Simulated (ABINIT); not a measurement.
An input for ABINIT 10.8.3 (AlAs (F-43m)):

```
acell 3*1.0 Angstrom
rprim 
  0.000000000000 2.830400000000 2.830400000000
  2.830400000000 0.000000000000 2.830400000000
  2.830400000000 2.830400000000 -0.000000000000
ntypat 2
znucl 13 33
natom 2
typat 1 2
xred 
  0.000000000000 0.000000000000 0.000000000000
  0.250000000000 0.250000000000 0.250000000000
pp_dirpath "pseudos"
pseudos "Al.upf, As.upf"
ecut 44
ngkpt 4 4 4
nshiftk 1
shiftk 0 0 0
kptopt 1
chksymbreak 0
istwfk *1
occopt 1
irdwfk 1
optdriver 4
nband 86
gwcalctyp 27
ecutsigx 44
symsigma 0
nkptgw 8
kptgw 
  0.0000000000 0.0000000000 0.0000000000
  0.2500000000 0.0000000000 0.0000000000
  0.5000000000 0.0000000000 0.0000000000
  0.2500000000 0.2500000000 0.0000000000
  0.5000000000 0.2500000000 0.0000000000
  -0.2500000000 0.2500000000 0.0000000000
  0.5000000000 0.5000000000 0.0000000000
  -0.2500000000 0.5000000000 0.2500000000
bdgw 
  11 20
  11 20
  11 20
  11 20
  11 20
  11 20
  11 20
  11 20
ecuteps 5
irdscr 1
irdqps 1
rhoqpmix 0.3
indata_prefix "in"
outdata_prefix "out"
tmpdata_prefix "tmp"
```

```sh
OMP_NUM_THREADS=1 mpirun -n 8 abinit run.abi > log
```

**Question.** Estimate wall time and host memory on 8 MPI ranks of Arm Neoverse V2, shared host.

It took 26 s; on shared hardware allow 13 s to 52 s. Peak host memory was 2.1 GiB.

[Paths, hosts, dates, memory and timing lines, banners, echoed tables and standing remarks are left out of the program output.]

[Logs are printed without paths, hosts, clocks, repeated set-up lines and the standing remarks that a program may print on its own settings, such as how far it seeks lower states.]

[Runs of the session that timed out or met a known fault of the program may be left out.]

[Hosts, paths, dates, database ids (printed as entryN), source tags and the programs' standing remarks are cut or masked in the printed files.]

[G0W0 gaps are taken among the corrected bands and points alone; a level outside them can change the order at an edge.]

[Where the unnamed code stands beside ABINIT at settings called matched, ABINIT's density can come from a denser mesh and the files from another edition; pairs whose starting gaps differed by over 0.03 eV were left out, so agreement reads better than it is.]
